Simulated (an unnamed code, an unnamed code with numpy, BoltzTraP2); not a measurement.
## What limits the mobility in HfO2

Aim: how strongly do carriers in HfO2 couple to the lattice, and what mobility can be expected?

Program: the unnamed code. Level of theory: DFT LDA, scalar-relativistic, plane waves, PAW. Results are calculated unless marked as measured.

This is a report of a sequence of runs, with most program output left out.

## Step 1: The starting structure

The structure is cubic, space group Fm-3m (No. 225). The conventional cell has a = 5.115 Å, b = 5.115 Å, c = 5.115 Å, α = 90.00°, β = 90.00°, γ = 90.00°. Nearest to Hf lie 8 O at 2.21 Å. Nearest to O lie 4 Hf at 2.21 Å. Farther neighbours and most contacts between anions are not listed.

## Step 2: The cell as tabulated

The cell keeps its given size, so that the results do not carry the functional's error in volume. The pressure of -17 GPa is far more than such an error explains, so the entry or the level fits this crystal badly. Symmetry or small forces leave the ions in place.

input.yaml

```yaml
crystal:
  lattice:
    - [0.0, 2.5575, 2.5575]
    - [2.5575, 0.0, 2.5575]
    - [2.5575, 2.5575, 0.0]
  atoms:
    - { symbol: Hf, position: [0.0, 0.0, 0.0] }
    - { symbol: O, position: [0.25, 0.25, 0.25] }
    - { symbol: O, position: [0.75, 0.75, 0.75] }
kpoints:
  mp_grid: { grid: [8, 8, 8] }
hamiltonian:
  xc: lda
scf:
  occupations: { method: gaussian, width: 0.02 }
output:
  forces: true
  stress: true
  eigenvalues: true
  populations: true
  write_density: true
  write_potential: true
  elf: true
  volumetric_format: npy
```

Launch:

```bash
$ dft run input.yaml --threads 2 --pin off --max-ram 5120MiB --backend cpu --events-out ev --progress --plain --runs-dir out
```

The job ended after 0.96 s (2 threads of Arm Neoverse V2, shared host; peak memory 0.3 GiB).

Numbers from this step:

| Quantity | Value |
| --- | --- |
| free energy | -16592.8659 eV |
| pressure | -16.55 GPa |
| energy per atom | -5530.9553 eV |
| volume per atom | 11.15 Å³ |
| VBM k | 0, -0.5, -0.5 |
| CBM k | 0, -0.5, -0.5 |
| gap on the ground-state mesh | 3.505 eV |
| direct gap on the ground-state mesh | 3.505 eV |

At this level the gap is 3.50 eV on the k-mesh of the self-consistent run, which can miss the band edges.

## Step 3: Curvature at the band edges

Central differences along 13 directions give the curvature at each extremum. Two step lengths are used, which the caption names.

input.yaml, the sections that differ from step 2:

```yaml
scf:
  occupations: { method: gaussian, width: 0.01 }
  n_extra_bands: 9
output:
  eigenvalues: true
  eigenstates:
    kpoints:
      - [0.0, -0.5, -0.5]
      - [0.0, -0.49674369, -0.49674369]
      - [0.00325631, -0.5, -0.49674369]
      - [0.00325631, -0.49674369, -0.5]
      - [0.002302559, -0.497697441, -0.495394882]
      - [-0.002302559, -0.497697441, -0.5]
      - [0.002302559, -0.495394882, -0.497697441]
      - [-0.002302559, -0.5, -0.497697441]
      [... 257 more points cut here ...]
checkpoint:
  read: start.run
  write: ck
  compress: false
  write_wavefunctions: false
  write_every: 100000
# crystal, kpoints, hamiltonian: as in step 2
```

Run time: 3.7 s. Hardware: 2 threads; peak memory 0.35 GiB; 7.1 s of CPU time.

Numbers from this step:

```
gap                             : 3.505 eV
least direct gap at the extrema : 3.505 eV
```

Principal masses from central differences at 0.008 and 0.03 1/Å; none where several bands meet, where no mass tensor could be fitted or where the gap at the point is too small for a parabola. Band extrema:

```
      band     point  k1      k2       k3  valleys in the zone  degeneracy  E - E_VBM (eV)  direct gap there (eV)  m1 (m_e)  m2 (m_e)  m3 (m_e)  DOS mass of one valley (m_e)  conductivity mass (m_e)  non-parabolicity (1/eV)
conduction         X   0    -0.5     -0.5                    3           1           3.505                  3.505     0.709     0.709      1.18                         0.839                    0.817                        -
conduction         Γ   0       0        0                    1           2           3.628                  4.241         -         -         -                             -                        -                        -
conduction  Γ-K 0.68   0  0.2553  -0.2553                   12           1           4.066                  4.823      1.02      1.84      2.81                          1.74                     1.59                        -
   valence         X   0    -0.5     -0.5                    3           1               0                  3.505     0.284      3.15      3.15                          1.41                    0.722                        -
   valence  Γ-K 0.33   0  0.1241  -0.1241                   12           1         -0.5843                  4.583     0.264      2.73      23.8                          2.58                    0.716                        -
```

The refined gap is 3.505 eV, within a few meV of the value on the ground-state mesh. Spin–orbit coupling is left out, and with these heavy atoms it can move the edges and change the masses.

## Step 4: Deformation potentials

Levels of different cells share no zero. Differences between bands need none; single edges are taken against the potential at the nuclei and a deep semicore band.

This step: DFT LDA, scalar-relativistic, plane waves, PAW (unnamed code with numpy post-processing).

This step gave:

* bulk modulus: 210 GPa
* conduction volume potential: 2.241 eV, from the deepest semicore band
* valence volume potential: 4.664 eV, from the deepest semicore band
* C11: 507.2 GPa
* C12: 60.9 GPa
* C44: 60.1 GPa
* Ξu of the X valleys: 0.246 eV, Herring-Vogt Xi_u of that conduction valley
* effective acoustic potentials: 2.25 eV, electrons, as the scattering model takes them: the volume part, with a shear part where a uniaxial potential or b and d were obtained; below cubic symmetry the r.m.s. over the strain directions that were run, each counted once
* volume deformation potential of the gap: -2.423 eV, dE_gap/dlnV
* pressure coefficient of the gap: 11.5 meV/GPa

Central differences at +-0.005; hydro per unit volume strain; trig: xy = yz = xz; mean over a degenerate set; potential at the nuclei: smooth potential under a Gaussian of 0.2 Å, mean over atoms; neither reference gives absolute potentials. Deformation, by row:

```
strain        band     point  kx (Å⁻¹)  ky (Å⁻¹)  kz (Å⁻¹)  dE/d(strain), from the electrostatic potential at the nuclei (eV)  the same from the deepest semicore band (eV)  lowest branch less the mean (eV)  highest branch less the mean (eV)
 hydro  conduction         X    -1.228         0         0                                                             -0.389                                         2.241                                 -                                  -
 hydro  conduction         Γ         0         0         0                                                             -0.145                                         2.484                                 0                                  0
 hydro  conduction  Γ-K 0.68         0     0.627    -0.627                                                              -0.73                                         1.899                                 -                                  -
 hydro     valence         X    -1.228         0         0                                                              2.034                                         4.664                                 -                                  -
    zz  conduction         X    -1.228         0         0                                                             -0.475                                         2.161                                 -                                  -
    zz  conduction         X         0         0    -1.228                                                             -0.228                                         2.407                                 -                                  -
    zz  conduction         Γ         0         0         0                                                             -0.148                                         2.488                            -5.129                              5.129
    zz  conduction  Γ-K 0.68         0     0.627    -0.627                                                             -3.539                                        -0.904                                 -                                  -
    zz  conduction  Γ-K 0.68     0.627    -0.627         0                                                              4.877                                         7.512                                 -                                  -
    zz     valence         X    -1.228         0         0                                                               5.43                                         8.065                                 -                                  -
    zz     valence         X         0         0    -1.228                                                             -4.771                                        -2.135                                 -                                  -
  trig  conduction         X    -1.228         0         0                                                             -0.023                                        -0.011                                 -                                  -
  trig  conduction         Γ         0         0         0                                                             -0.009                                         0.003                                 0                                  0
  trig  conduction  Γ-K 0.68         0     0.627    -0.627                                                              7.409                                         7.421                                 -                                  -
  trig  conduction  Γ-K 0.68    -0.627         0    -0.627                                                             -7.434                                        -7.422                                 -                                  -
  trig     valence         X    -1.228         0         0                                                              -0.05                                        -0.038                                 -                                  -
```

One per cent more volume, by uniform scaling, moves the gap of 3.50 eV by -24 meV.

## Step 5: Linear response at Γ

The response to fields and displacements at Γ gives ε∞, the Born charges and the optical modes.

This step: DFT LDA, scalar-relativistic, plane waves, PAW (unnamed code).

input.yaml, the sections that differ from step 3:

```yaml
scf:
  occupations: { method: fixed }
output:
  eigenvalues: true
phonons:
  method: dfpt
  dielectric: true
  rigid_motions: translations
# crystal, kpoints, hamiltonian: as in step 3
# checkpoint: removed
```

The job ended after 20 s (2 threads; peak memory 0.56 GiB).

This step gave:

```
CBM k       : -0.5, 0, -0.5
point group : m-3m
```

ε∞:

```
5.43 0.00 0.00
0.00 5.43 0.00
0.00 0.00 5.43
```

ε₀ (ions relaxed, fixed cell):

```
60.59  0.00  0.00
 0.00 60.59  0.00
 0.00  0.00 60.59
```

Born charge (rows field, columns displacement) (e), principal values of the symmetric part by kind of site:

| atom | atoms with these values | low | middle | high | mean |
| --- | --- | --- | --- | --- | --- |
| Hf1 | 1 | 5.56 | 5.56 | 5.56 | 5.56 |
| O2 | 2 | -2.78 | -2.78 | -2.78 | -2.78 |

In full for Hf1:

```
5.56 0.00 0.00
0.00 5.56 0.00
0.00 0.00 5.56
```

Transverse modes. Infrared lines, with heights relative to the strongest:

| position (cm⁻¹) | label | IR intensity ((D/A)^2/amu), degenerate modes summed, relative |
| --- | --- | --- |
| 174 | T1u | 100 |
| 538 | T2g | 0.0 |

No LO-TO term; unit eigenvectors of the mass-weighted matrix. The modes at Γ (shares of kinetic energy by element, %):

```
mode  frequency (cm⁻¹)  symmetry  Hf %  O %
   1               0.0       T1u    85   15
   2               0.0       T1u    85   15
   3               0.0       T1u    85   15
   4             174.3       T1u    15   85
   5             174.3       T1u    15   85
   6             174.3       T1u    15   85
   7             537.6       T2g     0  100
   8             537.6       T2g     0  100
   9             537.6       T2g     0  100
```

Displacements in mode 4 (174.3 cm⁻¹), the largest set to 1:
```
Hf1 -0.18  0.00  0.00
O2   1.00  0.00  0.00
O3   1.00  0.00  0.00
```

Displacements in mode 9 (537.6 cm⁻¹), the largest set to 1:
```
Hf1  0.00  0.00  0.00
O2   1.00 -0.02  0.00
O3  -1.00  0.02  0.00
```

The ions raise the dielectric constant from 5.43 to 60.6, as means over the axes. At Γ itself the modes leave out the LO-TO term; with it the longitudinal polar modes lie above their transverse partners.

## Step 6: Polaron and mobility models

The masses and dielectric data now enter closed formulas: Feynman's polaron for polar coupling, and, with the potentials and the stiffness, relaxation times for acoustic, polar and impurity scattering.

This step: DFT LDA, scalar-relativistic, plane waves, PAW (unnamed code with numpy post-processing).

Numbers from this step:

```yaml
electron_hydrogenic_level: 3.03 meV, effective-mass donor or acceptor, conductivity mass and static constant
electron_bohr_radius: 39.3 Å
hole_hydrogenic_level: 2.67 meV, effective-mass donor or acceptor, conductivity mass and static constant
hole_bohr_radius: 44.4 Å
froehlich_estimate_of_the_gap_shift: -349 meV, zero-point, weak-coupling estimate
wannier_exciton_binding: 177, 1.42 meV, with eps_inf and with eps_static
```

Parabolic valleys; elastic rates added, polar scattering with in-scattering (Rode's ladder). Electrons at 300 K, model:

```
n = N_ionised (cm^-3)  mobility (cm²/Vs)  |S| (uV/K)  conductivity (S/cm)  power factor (uW/cm K²)
              1.00e15               71.7        1112               0.0115                   0.0142
              1.00e16               71.7         914                0.115                   0.0958
              1.00e17               71.4         715                 1.14                    0.586
              1.00e18               70.1         518                 11.2                     3.01
              1.00e19               63.7         322                  102                     10.6
              1.00e20               43.2         136                  692                     12.8
```

Parabolic valleys; elastic rates added, polar scattering with in-scattering (Rode's ladder). Holes at 300 K, model:

| n = N_ionised (cm^-3) | mobility (cm²/Vs) | \|S\| (uV/K) | conductivity (S/cm) | power factor (uW/cm K²) |
| --- | --- | --- | --- | --- |
| 1.00e15 | 58.4 | 1178 | 0.00936 | 0.013 |
| 1.00e16 | 58.4 | 980 | 0.0935 | 0.0898 |
| 1.00e17 | 58.3 | 782 | 0.934 | 0.571 |
| 1.00e18 | 57.6 | 584 | 9.23 | 3.14 |
| 1.00e19 | 54.2 | 388 | 86.8 | 13 |
| 1.00e20 | 42.8 | 196 | 685 | 26.2 |

Isotropic Froehlich model, one effective LO mode; binding, v, w, mass and radius near 0 K, while the mobility takes v and w at 300 K. Polarons, by row:

| carrier | Froehlich alpha | alpha hw (meV) | Feynman binding energy (meV) | v | w | model mass v²/w² (band masses) | radius (Å) | Hellwarth mobility at 300 K (cm²/Vs) |
| --- | --- | --- | --- | --- | --- | --- | --- | --- |
| electron | 2.11 | 152 | 157 | 3.22 | 2.65 | 1.47 | 13.6 | 19.4 |
| hole | 2.73 | 197 | 206 | 3.33 | 2.55 | 1.7 | 9.04 | 14.4 |

300 K, model. The mobility by carriers; values in cm²/Vs:

| carriers (cm^-3) | electron, mobility | hole, mobility |
| --- | --- | --- |
| 1.0e15 | 71.7 | 58.4 |
| 1.0e16 | 71.7 | 58.4 |
| 1.0e17 | 71.4 | 58.3 |
| 1.0e18 | 70.1 | 57.6 |
| 1.0e19 | 63.7 | 54.2 |
| 1.0e20 | 43.2 | 42.8 |

Models at n = N_ionised = 1e16 cm^-3; no intervalley or optical deformation scattering. Electron mobility against temperature; values in cm²/Vs:

```
temperature (K)  Hellwarth polaron  acoustic  polar optical  impurity  total
            100               2130     37600          23400     1.7e5  11700
            150                186     20500           1450     2.8e5   1320
            200               58.4     13300            342     4.1e5    331
            300               19.4      7240           72.6     7.0e5   71.7
            400               11.5      4700           31.5     1.0e6   31.3
            500               8.54      3370           18.9     1.4e6   18.8
            700                6.1      2030           10.7     2.1e6   10.6
```

Models at n = N_ionised = 1e16 cm^-3; no intervalley or optical deformation scattering. Table of hole mobility by temperature; values in cm²/Vs:

```
temperature (K)  Hellwarth polaron  acoustic  polar optical  impurity  total
            100               1580      4560          20500     2.4e5   3380
            150                138      2480           1270     3.9e5    796
            200               43.2      1610            299     5.7e5    245
            300               14.4       877           63.5     9.7e5   58.4
            400               8.56       570           27.6     1.4e6   26.1
            500               6.37       408           16.5     1.9e6   15.8
            700               4.62       246           9.36     3.0e6   8.99
```

Formulas: α = (e²/4πε₀ħ)(1/ε∞ − 1/ε₀)√(m/2ħω) with the density-of-states mass of one valley; Feynman's variational v and w at temperature (Ōsaka), with Hellwarth's mobility on the conductivity mass; acoustic rate ∝ D² kT g(E)/C; Brooks–Herring impurities; elastic rates added at each energy, and the polar term solved with its in-scattering on Rode's ladder of energies E ± ħω; hydrogenic level 13.6 eV · m/ε₀² on the conductivity mass. The relaxation-time rows were computed again from the same inputs, since a first pass had left out the in-scattering and read low.

The models took:

| Property | Result |
| --- | --- |
| masses from | DFT LDA, scalar-relativistic, plane waves, PAW  |
| coupling from | DFT LDA, scalar-relativistic, plane waves, PAW  |
| ε∞ | 5.43  |
| ε static | 60.59  |
| LO energy | 72.19 meV, effective (Hellwarth-Biaggio B) |
| longitudinal modulus | 376.8 GPa |
| potential reference | deepest semicore band  |
| electron DOS mass | 0.839 m_e, one valley and band |
| electron conductivity mass | 0.817 m_e |
| electron valleys or bands | 3  |
| electron deformation potential | 2.25 eV (0.5 at least) |
| hole DOS mass | 1.41 m_e, one valley and band |
| hole conductivity mass | 0.722 m_e |
| hole valleys or bands | 3  |
| hole deformation potential | 4.66 eV (0.5 at least) |

## Step 7: Summary of results

```yaml
electron_polaron: α = 2.11, binding 157 meV, Hellwarth mobility (polar modes) 19.4 cm²/Vs at 300 K
hole_polaron: α = 2.73, binding 206 meV, Hellwarth mobility (polar modes) 14.4 cm²/Vs at 300 K
electron_mobility_model_300_k_1e17_cm_minus3: 71.4 cm²/Vs
hole_mobility_model_300_k_1e17_cm_minus3: 58.3 cm²/Vs
electron_hydrogenic_level: 3.03 meV, effective-mass donor or acceptor, conductivity mass and static constant
electron_bohr_radius: 39.3 Å
hole_hydrogenic_level: 2.67 meV, effective-mass donor or acceptor, conductivity mass and static constant
hole_bohr_radius: 44.4 Å
froehlich_estimate_of_the_gap_shift: -349 meV, zero-point, weak-coupling estimate
wannier_exciton_binding: 177, 1.42 meV, with eps_inf and with eps_static
```

What this shows: The relaxation-time mobilities include in-scattering, computed again from the inputs after a first pass without it. Both carriers couple with intermediate strength, and form large polarons of raised mass. The continuum model cannot tell whether a carrier traps itself on a few atoms, as holes do in many halides and oxides. Two models stand side by side: the polaron model dresses the carrier and counts polar modes alone, while the relaxation-time model keeps the bare mass and adds acoustic and impurity scattering, so their mobilities need not agree. Hellwarth's formula also reads low where kT is well under the phonon energy, by about 3kT/2ħω. For electrons at 300 K and 1e16 cm⁻³ the polar optical scattering limits the model's mobility. For holes at 300 K and 1e16 cm⁻³ the polar optical scattering limits the model's mobility. These are closed-form models on parabolic, isotropic bands, good for trends. They leave out intervalley, optical deformation and piezoelectric scattering, so where polar coupling is weak the mobilities can be several times too high, for holes up to ten times. Semilocal functionals usually give gaps that are too small, and light masses that are too light along with them. Spin–orbit coupling is left out, which can shift and split bands of the heavier elements. The cell is held at the given size, where this functional leaves a pressure of -16.5 GPa; gaps, masses and elastic constants belong to that cell. Heavy hole masses rest on level differences of a few meV, which the changing plane-wave count disturbs at this cutoff; they can be off by a quarter.

[Launcher and loader lines and one remark on files are left out of these logs.]

[Logs are printed without paths, hosts, clocks, repeated set-up lines and the standing remarks that a program may print on its own settings, such as how far it seeks lower states.]

[Hosts, paths, dates, database ids (printed as entryN), source tags and the programs' standing remarks are cut or masked in the printed files.]
